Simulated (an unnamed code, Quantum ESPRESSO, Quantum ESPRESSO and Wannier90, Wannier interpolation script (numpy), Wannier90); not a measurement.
**Ba2NF: intrinsic spin Hall effect**

Wanted: a Wannier model of Ba2NF with spin–orbit coupling and its spin Hall conductivity.

Method: PBE, plane waves, spinors with spin–orbit coupling; Wannier interpolation, in Quantum ESPRESSO and Wannier90.

## 1. The starting structure

It takes space group R-3m (No. 166, trigonal). The conventional cell has a = 4.022 Å, b = 4.022 Å, c = 20.025 Å, α = 90.00°, β = 90.00°, γ = 120.00°. Ba has 3 N at 2.77 Å and 3 F at 2.95 Å nearest. Nearest to N lie 6 Ba at 2.77 Å. Nearest to F lie 6 Ba at 2.95 Å. Farther neighbours and most contacts between anions are not listed.

The cell is taken from the Materials Project. The cell comes from a database of computed structures and need not be a phase that has been made.

## 2. Self-consistent run

Without spin–orbit coupling the spin Hall conductivity of a non-magnetic crystal vanishes, so the run uses two-component states. It also sets the energy scale for the windows of the Wannier step.

scf.in reads:

```
&control
  calculation = 'scf', prefix = 'w', outdir = './tmp', pseudo_dir = './pseudo'
/
&system
  ibrav = 0, nat = 4, ntyp = 3
  ecutwfc = 63
  occupations = 'smearing', smearing = 'fd', degauss = 0.003675
  nbnd = 35
  noncolin = .true., lspinorb = .true.
/
&electrons
  conv_thr = 1e-09, mixing_beta = 0.4, mixing_mode = 'plain', electron_maxstep = 100
/
CELL_PARAMETERS angstrom
 2.01082242 1.16094887 6.67510314
 -2.01082242 1.16094887 6.67510314
 0.00000000 -2.32189774 6.67510314
ATOMIC_SPECIES
 Ba 1.0 Ba.upf
 N 1.0 N.upf
 F 1.0 F.upf
ATOMIC_POSITIONS crystal
 Ba 0.75764002 0.75764002 0.75764002
 Ba 0.24235998 0.24235998 0.24235998
 N 0.50000000 0.50000000 0.50000000
 F 0.00000000 0.00000000 0.00000000
K_POINTS automatic
 5 5 5 0 0 0
```

The run is started by

```
OMP_NUM_THREADS=1 mpirun -n 4 pw.x -nk 4 -in scf.in > scf.out
```

The log of the run:

```text
[excerpt: banner, timings and solver notes left out]
Program PWSCF v.7.5 starts
     bravais-lattice index     =            0
     lattice parameter (alat)  =      13.3555  a.u.
     unit-cell volume          =     630.9467 (a.u.)^3
     number of atoms/cell      =            4
     number of atomic types    =            3
     number of electrons       =        32.00
     number of Kohn-Sham states=           35
     kinetic-energy cutoff     =      63.0000  Ry
     charge density cutoff     =     252.0000  Ry
     scf convergence threshold =      1.0E-09
     mixing beta               =       0.4000
     number of iterations used =            8  plain     mixing
     Exchange-correlation= PBE
                           (   1   4   3   4   0   0   0)
     Non magnetic calculation with spin-orbit
     celldm(1)=  13.355460  celldm(2)=   0.000000  celldm(3)=   0.000000
     celldm(4)=   0.000000  celldm(5)=   0.000000  celldm(6)=   0.000000
     crystal axes: (cart. coord. in units of alat)
               a(1) = (   0.284521   0.164268   0.944491 )
               a(2) = (  -0.284521   0.164268   0.944491 )
               a(3) = (   0.000000  -0.328536   0.944491 )
     reciprocal axes: (cart. coord. in units 2 pi/alat)
               b(1) = (  1.757342  1.014602  0.352924 )
               b(2) = ( -1.757342  1.014602  0.352924 )
               b(3) = (  0.000000 -2.029204  0.352924 )
     PseudoPot. # 1 for Ba read from file:
     ./pseudo/Ba.upf
     Pseudo is Norm-conserving + core correction, Zval = 10.0
     Generated using ONCVPSP code by D. R. Hamann
     PseudoPot. # 2 for N  read from file:
     ./pseudo/N.upf
     Pseudo is Norm-conserving + core correction, Zval =  5.0
     Generated using ONCVPSP code by D. R. Hamann
     PseudoPot. # 3 for F  read from file:
     ./pseudo/F.upf
     Pseudo is Norm-conserving + core correction, Zval =  7.0
     Generated using ONCVPSP code by D. R. Hamann
     atomic species   valence    mass     pseudopotential
     Ba               10.00     1.00000     Ba( 1.00)
     N                 5.00     1.00000     N ( 1.00)
     F                 7.00     1.00000     F ( 1.00)
     12 Sym. Ops., with inversion, found
   Cartesian axes
     site n.     atom                  positions (alat units)
         1        Ba     tau(   1) = (  -0.0000000  -0.0000000   2.1467535  )
[... cut ...]
    -4.8840  -4.8840  -3.6046  -3.6046  -3.1394  -3.1394  -2.7784  -2.7784
    -2.5483  -2.5483  -0.8626  -0.8626   3.5750   3.5750   3.6459   3.6459
     3.6872   3.6872   8.3128   8.3128   8.5091   8.5091   8.7357   8.7357
    10.7901  10.7901  12.2396
          k = 1.0544 0.6088-0.2118 (  5317 PWs)   bands (ev):
   -18.0085 -18.0085 -17.9644 -17.9644 -14.7233 -14.7233  -5.1229  -5.1229
    -4.8724  -4.8724  -3.4467  -3.4467  -3.0981  -3.0981  -2.7070  -2.7070
    -2.3880  -2.3880  -0.9090  -0.9090   3.5348   3.5348   3.6400   3.6400
     3.6824   3.6824   8.0743   8.0743   8.6010   8.6010   8.7111   8.7111
     9.9563   9.9563  12.3317
          k =-0.0000-0.0000 0.4235 (  5363 PWs)   bands (ev):
   -18.1470 -18.1470 -18.0559 -18.0559 -14.6854 -14.6854  -4.9834  -4.9834
    -4.4016  -4.4016  -3.3156  -3.3156  -2.3996  -2.3996  -2.3145  -2.3145
    -2.2238  -2.2238  -0.8520  -0.8520   3.5554   3.5554   3.6457   3.6457
     3.6736   3.6736   7.5397   7.5397   8.3297   8.3297   8.3447   8.3447
    11.4096  11.4096  11.7845
          k =-0.0000 1.6234 0.1412 (  5338 PWs)   bands (ev):
   -18.0892 -18.0892 -18.0274 -18.0274 -14.6990 -14.6990  -5.0025  -5.0025
    -4.5718  -4.5718  -3.4062  -3.4062  -2.6772  -2.6772  -2.4834  -2.4834
    -2.3740  -2.3740  -0.7876  -0.7876   3.5756   3.5756   3.6337   3.6337
     3.6629   3.6629   8.0121   8.0121   8.4198   8.4198   8.4982   8.4982
    10.8216  10.8216  11.7446
     the Fermi energy is     9.3969 ev
!    total energy              =    -182.79993685 Ry
     estimated scf accuracy    <          9.2E-11 Ry
     smearing contrib. (-TS)   =      -0.00000016 Ry
     internal energy E=F+TS    =    -182.79993669 Ry
     The total energy is F=E-TS. E is the sum of the following terms:
     one-electron contribution =     -31.76242354 Ry
     hartree contribution      =      33.29186907 Ry
     xc contribution           =     -44.06679007 Ry
     ewald contribution        =    -140.26259215 Ry
     convergence has been achieved in  16 iterations
     XML data file, charge density, pseudopotentials, collected wavefunctions
     Called by init_run:
     Called by electrons:
     Called by c_bands:
     Called by *egterg:
     Called by h_psi:
                                        0.00s GPU  (     426 calls)
     General routines
     Parallel routines
=------------------------------------------------------------------------------=
   JOB DONE.
=------------------------------------------------------------------------------=
=------------------------------------------------------------------------------=
   JOB DONE.
=------------------------------------------------------------------------------=
```

Run time: 2.6 min. Hardware: 4 MPI ranks of Arm Neoverse V1, shared host; 10 min of CPU time.

Read from the output:

| Property | Result |
| --- | --- |
| Fermi energy | 9.397 eV |

The run, held to time reversal, converged; its Fermi energy lies at 9.40 eV on this program's zero.

## 3. Reference path

A path that lies mostly off the mesh serves as the test of the interpolation.

bands.in reads:

```
&control
  calculation = 'bands', prefix = 'w', outdir = './tmp', pseudo_dir = './pseudo', verbosity = 'low'
/
&system
  ibrav = 0, nat = 4, ntyp = 3
  ecutwfc = 63
  occupations = 'smearing', smearing = 'fd', degauss = 0.003675
  nbnd = 35
  noncolin = .true., lspinorb = .true.
/
&electrons
  conv_thr = 1e-09, mixing_beta = 0.4, mixing_mode = 'plain', electron_maxstep = 100, diago_full_acc = .true.
/
CELL_PARAMETERS angstrom
 2.01082242 1.16094887 6.67510314
 -2.01082242 1.16094887 6.67510314
 0.00000000 -2.32189774 6.67510314
ATOMIC_SPECIES
 Ba 1.0 Ba.upf
 N 1.0 N.upf
 F 1.0 F.upf
ATOMIC_POSITIONS crystal
 Ba 0.75764002 0.75764002 0.75764002
 Ba 0.24235998 0.24235998 0.24235998
 N 0.50000000 0.50000000 0.50000000
 F 0.00000000 0.00000000 0.00000000
K_POINTS crystal_b
6
 0.00000000 0.00000000 0.00000000 10
 0.50000000 0.50000000 0.50000000 10
 0.81316737 0.18683263 0.50000000 10
 0.50000000 -0.18683263 0.18683263 10
 0.50000000 0.00000000 0.00000000 10
 0.00000000 0.00000000 0.00000000 10
```

The run is started by

```
OMP_NUM_THREADS=1 mpirun -n 4 pw.x -nk 4 -in bands.in > bands.out
```

The log of the run:

```text
[excerpt: banner, timings and solver notes left out]
[banner, memory and clock lines left out]
     bravais-lattice index     =            0
     lattice parameter (alat)  =      13.3555  a.u.
     unit-cell volume          =     630.9467 (a.u.)^3
     number of atoms/cell      =            4
     number of atomic types    =            3
     number of electrons       =        32.00
     number of Kohn-Sham states=           35
     kinetic-energy cutoff     =      63.0000  Ry
     charge density cutoff     =     252.0000  Ry
     Exchange-correlation= PBE
[...]
3.6650   3.6650   7.7258   7.7258   8.3586   8.3586   8.4086   8.4086
    10.6193  10.6193  12.1932
          k = 0.0000 0.0000 0.0000 (  5365 PWs)   bands (ev):
   -18.2046 -18.2046 -17.9936 -17.9936 -14.6905 -14.6905  -5.0657  -5.0657
    -4.3374  -4.3374  -3.3497  -3.3497  -2.3261  -2.3261  -2.2499  -2.2499
    -2.2110  -2.2110  -0.9374  -0.9374   3.5289   3.5289   3.6313   3.6313
     3.6631   3.6631   7.7008   7.7008   8.3893   8.3893   8.4101   8.4101
    10.5222  10.5222  12.2019
     XML data file, pseudopotentials, collected wavefunctions
                                        0.00s GPU  (     900 calls)
                                        0.00s GPU  (     900 calls)
```

Elapsed: 3.4 min, on 4 MPI ranks; 14 min of CPU time.

## 4. States on the Wannier mesh

This interface needs every point of a uniform mesh, without symmetry, and many empty states for the outer window.

nscf.in reads:

```
&control
  calculation = 'nscf', prefix = 'w', outdir = './tmp', pseudo_dir = './pseudo', verbosity = 'low'
/
&system
  ibrav = 0, nat = 4, ntyp = 3
  ecutwfc = 63
  occupations = 'smearing', smearing = 'fd', degauss = 0.003675
  nbnd = 40
  noncolin = .true., lspinorb = .true.
  nosym = .true., noinv = .true.
/
&electrons
  conv_thr = 1e-09, mixing_beta = 0.4, mixing_mode = 'plain', electron_maxstep = 100, diago_full_acc = .true.
/
CELL_PARAMETERS angstrom
 2.01082242 1.16094887 6.67510314
 -2.01082242 1.16094887 6.67510314
 0.00000000 -2.32189774 6.67510314
ATOMIC_SPECIES
 Ba 1.0 Ba.upf
 N 1.0 N.upf
 F 1.0 F.upf
ATOMIC_POSITIONS crystal
 Ba 0.75764002 0.75764002 0.75764002
 Ba 0.24235998 0.24235998 0.24235998
 N 0.50000000 0.50000000 0.50000000
 F 0.00000000 0.00000000 0.00000000
K_POINTS crystal
27
 0.0000000000 0.0000000000 0.0000000000 0.03703704
 0.0000000000 0.0000000000 0.3333333333 0.03703704
 0.0000000000 0.0000000000 0.6666666667 0.03703704
 ... (the rest of the uniform mesh)
```

The run is started by

```
OMP_NUM_THREADS=1 mpirun -n 4 pw.x -nk 4 -in nscf.in > nscf.out
```

The log of the run:

```text
[excerpt: banner, timings and solver notes left out]
[banner, memory and clock lines left out]
     bravais-lattice index     =            0
     lattice parameter (alat)  =      13.3555  a.u.
     unit-cell volume          =     630.9467 (a.u.)^3
     number of atoms/cell      =            4
     number of atomic types    =            3
     number of electrons       =        32.00
     number of Kohn-Sham states=           40
     kinetic-energy cutoff     =      63.0000  Ry
     charge density cutoff     =     252.0000  Ry
[...]
-18.1612 -18.1612 -18.0409 -18.0409 -14.6862 -14.6862  -4.9989  -4.9989
    -4.3893  -4.3893  -3.3220  -3.3220  -2.3746  -2.3746  -2.3167  -2.3167
    -2.2214  -2.2214  -0.8656  -0.8656   3.5513   3.5513   3.6432   3.6432
     3.6719   3.6719   7.5643   7.5643   8.3396   8.3396   8.3557   8.3557
    11.2142  11.2142  11.8685  11.8685  12.6389  12.6389  12.7114  12.7114
     the Fermi energy is     9.4788 ev
     (compare with:     9.3969 eV, computed in scf)
     XML data file, pseudopotentials, collected wavefunctions
                                        0.00s GPU  (     375 calls)
                                        0.00s GPU  (     375 calls)
```

It took 2.3 min on 4 MPI ranks.

## 5. Overlaps, projections and spin matrices

Overlaps between neighbouring points give spreads and the position operator; the spin matrices serve the spin current.

pw2wan.in reads:

```
&inputpp
  outdir = './tmp', prefix = 'w', seedname = 'w'
  write_mmn = .true., write_amn = .true., write_spn = .true., spn_formatted = .true.
/
```

The run is started by

```
OMP_NUM_THREADS=1 mpirun -n 4 pw2wannier90.x -in pw2wan.in > pw2wannier90.out
```

The log of the run:

```text
[excerpt: banner, timings and solver notes left out]
[banner, memory and clock lines left out]
     Reading nscf_save data
     ./tmp/w.save/
     IMPORTANT: XC functional enforced from input :
     Exchange-correlation= PBE
                           (   1   4   3   4   0   0   0)
     Any further DFT definition will be discarded
     Please, verify this is what you really want
     Check: negative core charge=   -0.000002
     Reading collected, re-writing distributed wavefunctions
      Spin CASE ( non-collinear )
  Wannier mode is: standalone
  -----------------
[...]
0.000000    0.000000    1.416737  1  1  1    1.000000
[... cut ...]
  *** Compute  A projections
  Number of local k points =       27
  AMN calculated
  ---------------
  *** Compute  M
  ---------------
  Number of local k points =       27
  MMN calculated
  ------------------
  *** Compute  Spin
  ------------------
  Number of local k points =       27
  SPIN calculated
  *** Orbital terms are not computed
  *** SHC terms are not computed
  ----------------
  *** Write bands
  ----------------
  *** Plot info is not printed
  *** Parity info is not printed
  ------------
  *** Stop pp
  ------------
     Internal routines:
     Internal routines:
```

The job ended after 13 s (4 MPI ranks; 52 s of CPU time).

## 6. Wannier90

The subspace is chosen for smoothness across the zone with the frozen states kept; with no localisation steps the functions are the projections of the trial orbitals on that subspace.

w.win reads:

```
num_wann = 12
num_bands = 20
exclude_bands = 1-20
dis_win_max = 12.31
dis_froz_max = 8.26
dis_num_iter = 100
dis_conv_tol = 1e-7
dis_mix_ratio = 0.8
num_iter = 0
conv_tol = 1e-6
conv_window = 4
num_print_cycles = 50
guiding_centres = true
spinors = true
spn_formatted = true
write_u_matrices = true
begin projections
f=0.500000,0.500000,0.500000:p
f=0.000000,0.000000,0.000000:p
end projections
begin unit_cell_cart
ang
 2.01082242 1.16094887 6.67510314
 -2.01082242 1.16094887 6.67510314
 0.00000000 -2.32189774 6.67510314
end unit_cell_cart
begin atoms_frac
Ba 0.75764002 0.75764002 0.75764002
Ba 0.24235998 0.24235998 0.24235998
N 0.50000000 0.50000000 0.50000000
F 0.00000000 0.00000000 0.00000000
end atoms_frac
mp_grid = 3 3 3
begin kpoints
 0.0000000000 0.0000000000 0.0000000000
 0.0000000000 0.0000000000 0.3333333333
 0.0000000000 0.0000000000 0.6666666667
 ... (the rest of the uniform mesh)
end kpoints
```

The run is started by

```
OMP_NUM_THREADS=1 mpirun -n 4 wannier90.x w > wannier90.out
```

The log of the run:

```text
[excerpt: banners, tables of k-points and intermediate centres left out]
                                    SYSTEM
                                    ------
                              Lattice Vectors (Ang)
                    a_1     2.010822   1.160949   6.675103
                    a_2    -2.010822   1.160949   6.675103
                    a_3     0.000000  -2.321898   6.675103
                   Unit Cell Volume:      93.49665  (Ang^3)
                        Reciprocal-Space Vectors (Ang^-1)
                    b_1     1.562342   0.902019   0.313762
                    b_2    -1.562342   0.902019   0.313762
                    b_3    -0.000000  -1.804037   0.313762
 *----------------------------------------------------------------------------*
 |   Site       Fractional Coordinate          Cartesian Coordinate (Ang)     |
 +----------------------------------------------------------------------------+
 | ba   1   0.75764   0.75764   0.75764   |    0.00000  -0.00000  15.17198    |
 | ba   2   0.24236   0.24236   0.24236   |    0.00000  -0.00000   4.85333    |
 | n    1   0.50000   0.50000   0.50000   |    0.00000   0.00000  10.01265    |
 | f    1   0.00000   0.00000   0.00000   |    0.00000   0.00000   0.00000    |
 *----------------------------------------------------------------------------*
                                ------------
                                K-POINT GRID
                                ------------
             Grid size =  3 x  3 x  3      Total points =   27
 *---------------------------------- MAIN ------------------------------------*
 |  Number of Wannier Functions               :                12             |
[... cut ...]
   In dis_project... done
   Using an inner window (linner = T)
   In dis_proj_froz... done
                   Extraction of optimally-connected subspace
                   ------------------------------------------
 +---------------------------------------------------------------------+<-- DIS
 |  Iter     Omega_I(i-1)      Omega_I(i)      Delta (frac.)    Time   |<-- DIS
 +---------------------------------------------------------------------+<-- DIS
[... further iterations ...]
             <<<      Delta < 1.000E-07  over  3 iterations     >>>
             <<< Disentanglement convergence criteria satisfied >>>
        Final Omega_I    19.00589026 (Ang^2)
 +----------------------------------------------------------------------------+
 Writing checkpoint file w.chk... done
 *------------------------------- WANNIERISE ---------------------------------*
[... further iterations ...]
 | Iter  Delta Spread     RMS Gradient      Spread (Ang^2)  |<-- CONV
 +--------------------------------------------------------------------+<-- CONV
 Initial State
      0     0.193E+02     0.0000000000       19.2568117474  <-- CONV
 Final State
  WF centre and spread    1  (  0.000000,  0.000000, 10.012655 )     2.38079985
  WF centre and spread    2  (  0.000000,  0.000000, 10.012655 )     2.38079989
  WF centre and spread    3  ( -0.000000,  0.000000, 10.012655 )     2.28062129
  WF centre and spread    4  (  0.000000,  0.000000, 10.012655 )     2.28062131
  WF centre and spread    5  (  0.000000,  0.000000, 10.012655 )     2.28062185
  WF centre and spread    6  ( -0.000000, -0.000000, 10.012655 )     2.28062185
  WF centre and spread    7  (  0.000000, -0.000000,  0.000000 )     0.91990101
  WF centre and spread    8  (  0.000000,  0.000000,  0.000000 )     0.91990101
  WF centre and spread    9  ( -0.000000, -0.000000, -0.000000 )     0.88323088
  WF centre and spread   10  (  0.000000,  0.000000, -0.000000 )     0.88323088
  WF centre and spread   11  (  0.000000, -0.000000,  0.000000 )     0.88323091
  WF centre and spread   12  ( -0.000000,  0.000000, -0.000000 )     0.88323091
  Sum of centres and spreads (  0.000000,  0.000000, 60.075928 )    19.25681163
         Spreads (Ang^2)       Omega I      =    19.005890257
        ================       Omega D      =     0.000368774
                               Omega OD     =     0.250552717
    Final Spread (Ang^2)       Omega Total  =    19.256811747
 Writing checkpoint file w.chk... done
 *---------------------------------------------------------------------------*
 |                               PLOTTING                                    |
 *---------------------------------------------------------------------------*
 All done: wannier90 exiting
```

Read from the output:

- gauge-invariant spread: 19.01 Å²
- diagonal spread: 3.69e-4 Å²
- off-diagonal spread: 0.2506 Å²
- total spread: 19.26 Å²

(Continued in part 2 of 2.)

[Logs and program files are shortened in this print: banners, set-up blocks, solver, clock and traceback lines can be left out without a mark of their own.]

[Logs are printed without paths, hosts, clocks, repeated set-up lines and the standing remarks that a program may print on its own settings, such as how far it seeks lower states.]

[Hosts, paths, dates, database ids (printed as entryN), source tags and the programs' standing remarks are cut or masked in the printed files.]

[Where a cell is said to come from a database of computed structures, the database is the Materials Project.]

[Lattice constants of own cells that a recipe calls measured were typed without a cited source.]
